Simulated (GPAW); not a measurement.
## How the form of the self-energy moves the gap of TePb (Fm-3m)

How much does the gap of TePb (Fm-3m) depend on the approximation to the self-energy?

Calculated with GPAW 26.7.0; PBE and many-body steps on it, plane waves.

**Experimental background.**

- Gap 0.19 eV: direct gap at L; earlier experiment (Expt. column of Table 1); 4 K; bulk crystal (literature value) (quoted in “Electronic band structure of epitaxial PbTe (111) thin films observed by angle-resolved photoemission spectroscopy”, 2017, arxiv:1704.07516).

- Gap 0.32 eV: direct gap at L; earlier experiment (Expt. column of Table 1); 300 K; bulk crystal (literature value) (quoted in “Electronic band structure of epitaxial PbTe (111) thin films observed by angle-resolved photoemission spectroscopy”, 2017, arxiv:1704.07516).

- Gap 0.37 eV: thermally activated gap from Seebeck maximum; Seebeck coefficient maximum; bulk crystal (Bridgman-grown p-type crystal, maximum near 450-500 K) (“Site-Specific Contributions to the Band Inversion in a Topological Crystalline Insulator”, 2015, arxiv:1506.06328).

Report form: the programs' logs are mostly left out.

## 1. The structure

It takes space group Fm-3m (No. 225, cubic). The conventional cell has a = 6.462 Å, b = 6.462 Å, c = 6.462 Å, α = 90.00°, β = 90.00°, γ = 90.00°. Nearest to Te lie 6 Pb at 3.23 Å. Nearest to Pb lie 6 Te at 3.23 Å. Farther neighbours and most contacts between anions are not listed.

As a file:

```xyz
2
Lattice="0.0000 3.2310 3.2310 3.2310 0.0000 3.2310 3.2310 3.2310 0.0000" Properties=species:S:1:pos:R:3 pbc="T T T"
Te    3.2310    3.2310    3.2310
Pb    0.0000    0.0000    0.0000
```

The cell and positions come from the Crystallography Open Database and are kept as given unless a step says otherwise. Spin-orbit coupling is left out unless a step names it.

## 2. Empty states on the mesh, 4×4×4 mesh, 291 bands

This step: GPAW 26.7.0; DFT, PBE, plane waves, PAW.

The sums over transitions need many empty states on a uniform mesh; this step solves for them.

File run.py:

```python
import json
import numpy as np
from gpaw.mpi import world
from gpaw import GPAW

calc = GPAW('gs.gpw').fixed_density(kpts={'size': (4, 4, 4), 'gamma': True},
    parallel={'domain': 1, 'band': 1},
    txt='nscf.txt')
calc.diagonalize_full_hamiltonian(nbands=291)
calc.write('full.gpw', mode='all')
res = {}
kpts = calc.get_ibz_k_points()
res['kpts'] = kpts
res['eigenvalues'] = [calc.get_eigenvalues(kpt=k) for k in range(len(kpts))]
res['n_electrons'] = calc.get_number_of_electrons()

if world.rank == 0:
    with open('result.json', 'w') as f:
        json.dump(res, f, default=lambda x: x.tolist())
```

Launch:

```
> mpirun -n 4 gpaw python run.py
```

The job ended after 6.8 s (4 MPI ranks of Intel Xeon 6975P-C (Granite Rapids), shared host; peak memory 1.4 GiB; 26 s of CPU time).

This step gave:

```yaml
gap: 0.6927 eV
k_of_the_valence_top: 0.5, 0.5, 0.5
k_of_the_conduction_bottom: 0.5, 0.5, 0.5
least_direct_gap: 0.6927 eV
k_points_computed: 8
lowest_point_of_the_top_converged_band_above_the_valence_top: 136.9110 eV
```

On this mesh the gap is 0.693 eV.

## 3. G0W0, Godby-Needs plasmon pole

Now the one-shot GW correction: screening in the RPA, then the self-energy of the levels asked for.

This step: G0W0 with a vertex from the rALDA kernel on PBE, plane waves, PAW.

File run.py:

```python
import json
import numpy as np
from gpaw.mpi import world
from gpaw.response.g0w0 import G0W0

gw = G0W0('full.gpw',
    filename='gw',
    kpts=[0, 7],
    bands=(8, 12),
    ecut=150,
    nbands=281,
    integrate_gamma='WS',
    ppa=True,
    xc='rALDA',
    fxc_mode=None,
    fxc_modes=['GWP', 'GWS', 'GWG'],
    do_GW_too=True)
gw.calculate()
res = {mode: {k: v for k, v in r.items() if k != 'sigma_eskwn'}
       for mode, r in gw.all_results.items()}

if world.rank == 0:
    with open('result.json', 'w') as f:
        json.dump(res, f, default=lambda x: x.tolist())
```

Launch:

```
> mpirun -n 4 gpaw python run.py
```

Elapsed: 11 min, on 4 MPI ranks; peak memory 5.3 GiB; 42 min of CPU time.

Numbers from this step:

| Item | Value |
| --- | --- |
| gap with the vertex in the polarisability | 0.8130 eV |
| gap with the vertex in the self-energy | 0.9014 eV |
| gap with the vertex in both | 0.8751 eV |
| G0W0 gap on the points computed | 0.8439 eV |
| least direct G0W0 gap on the computed points | 0.8439 eV |
| Z at the valence top | 0.7884 |
| Z at the conduction bottom | 0.7972 |
| starting gap on the mesh | 0.6927 eV |
| k of the valence top | 0.5, 0.5, 0.5 |
| k of the conduction bottom | 0.5, 0.5, 0.5 |

The gap on the mesh goes from 0.69 eV to 0.84 eV, a correction of +0.15 eV.

## 4. G0W0 with rALDA vertex

Changes to run.py since step 3:

```diff
@@ -9,4 +9,4 @@
     bands=(8, 12),
-    ecut=150,
-    nbands=281,
+    ecut=90,
+    nbands=130,
     integrate_gamma='WS',
@@ -14,5 +14,3 @@
     xc='rALDA',
-    fxc_mode=None,
-    fxc_modes=['GWP', 'GWS', 'GWG'],
-    do_GW_too=True)
+    fxc_mode='GWG')
 gw.calculate()
```

Launch:

```
> mpirun -n 4 gpaw python run.py
```

Run time: 97 s. Hardware: 4 MPI ranks; peak memory 3.1 GiB; 6.5 min of CPU time.

This step gave:

* quasiparticle gap on the points computed: 0.8299 eV
* least direct quasiparticle gap on the computed points: 0.8299 eV
* Z at the valence top: 0.7971
* Z at the conduction bottom: 0.8084
* starting gap on the mesh: 0.6927 eV
* k of the valence top: 0.5, 0.5, 0.5
* k of the conduction bottom: 0.5, 0.5, 0.5

Against G0W0 in GPAW (4×4×4 mesh, 281 bands, screening to 150 eV, Godby-Needs plasmon pole), the gap moves by −0.014 eV.

## 5. Side by side

Times are wall times on 4 MPI ranks of Intel Xeon 6975P-C (Granite Rapids), shared host, good to a factor of about two.

```csv
run,mesh,bands,screening cutoff (eV),DFT gap (eV),gap on the mesh (eV),direct (eV),time
"G0W0, Godby-Needs plasmon pole",4×4×4,281,150,0.693,0.844,0.844,11 min
G0W0 with rALDA vertex,4×4×4,130,90,0.693,0.830,0.830,97 s
```

## 6. What came out

| Quantity | Value |
| --- | --- |
| G0W0, Godby-Needs plasmon pole | 0.844 eV |
| G0W0 with rALDA vertex | 0.830 eV |
| known limits | not at the basis limit; model gap, bands may invert with spin-orbit coupling; no spin-orbit coupling; coarse k mesh |

What this shows: G0W0 with rALDA vertex: −0.014 eV against G0W0, Godby-Needs plasmon pole, at other bands or cutoff, so not like for like. With the rALDA kernel as a vertex the gap is 0.81 eV (in the polarisability), 0.90 eV (in the self-energy) and 0.88 eV (in both), against 0.84 eV without. Against experiment, by G0W0, Godby-Needs plasmon pole: the direct gap of 0.84 eV lies +0.65 eV from the measured 0.19 eV (direct, 4 K, quoted 2017); the direct gap of 0.84 eV lies +0.52 eV from the measured 0.32 eV (direct, 300 K, quoted 2017); the gap of 0.84 eV lies +0.47 eV from the measured 0.37 eV (transport, 2015). An exciton line or allowed optical edge lies below the quasiparticle gap by the binding energy; a forbidden edge can push the onset above it. These are gaps on the mesh, at modest bands and cutoff. The calculation has static nuclei and no excitons; a measured gap holds zero-point and thermal motion, which in such lone-pair compounds can raise it as well as lower it. With atoms this heavy the missing spin-orbit coupling can matter too. Bands and cutoff are finite, so the gap is not at the basis limit. The miss can reach some tenths of an eV and take either sign; the mesh is an error of its own. These stock PAW sets were not made for GW; the filled d or f shell of Te lies in the frozen core, which bears on start and correction. In the G0W0 runs levels were corrected at 2 k points alone, so a gap called «on the mesh» is the least over those, and an edge elsewhere would be missed. The 4×4×4 mesh is coarse for this cell, which bears on the long-range parts of exchange and screening. Where an edge is built on 6p states of lead, bismuth or thallium, scalar-relativistic gaps usually stand too wide, by a few tenths to over one eV. With atoms this heavy and so narrow a gap, spin-orbit coupling can invert the bands. These scalar-relativistic gaps are then model values, not to be set against experiment, and a spin-orbit change taken from DFT can't simply be added.

[Paths, hosts, dates, memory and timing lines, banners, echoed tables and standing remarks are left out of the program output.]

[Logs are printed without paths, hosts, clocks, repeated set-up lines and the standing remarks that a program may print on its own settings, such as how far it seeks lower states.]

[Runs of the session that timed out or met a known fault of the program may be left out.]

[Hosts, paths, dates, database ids (printed as entryN), source tags and the programs' standing remarks are cut or masked in the printed files.]
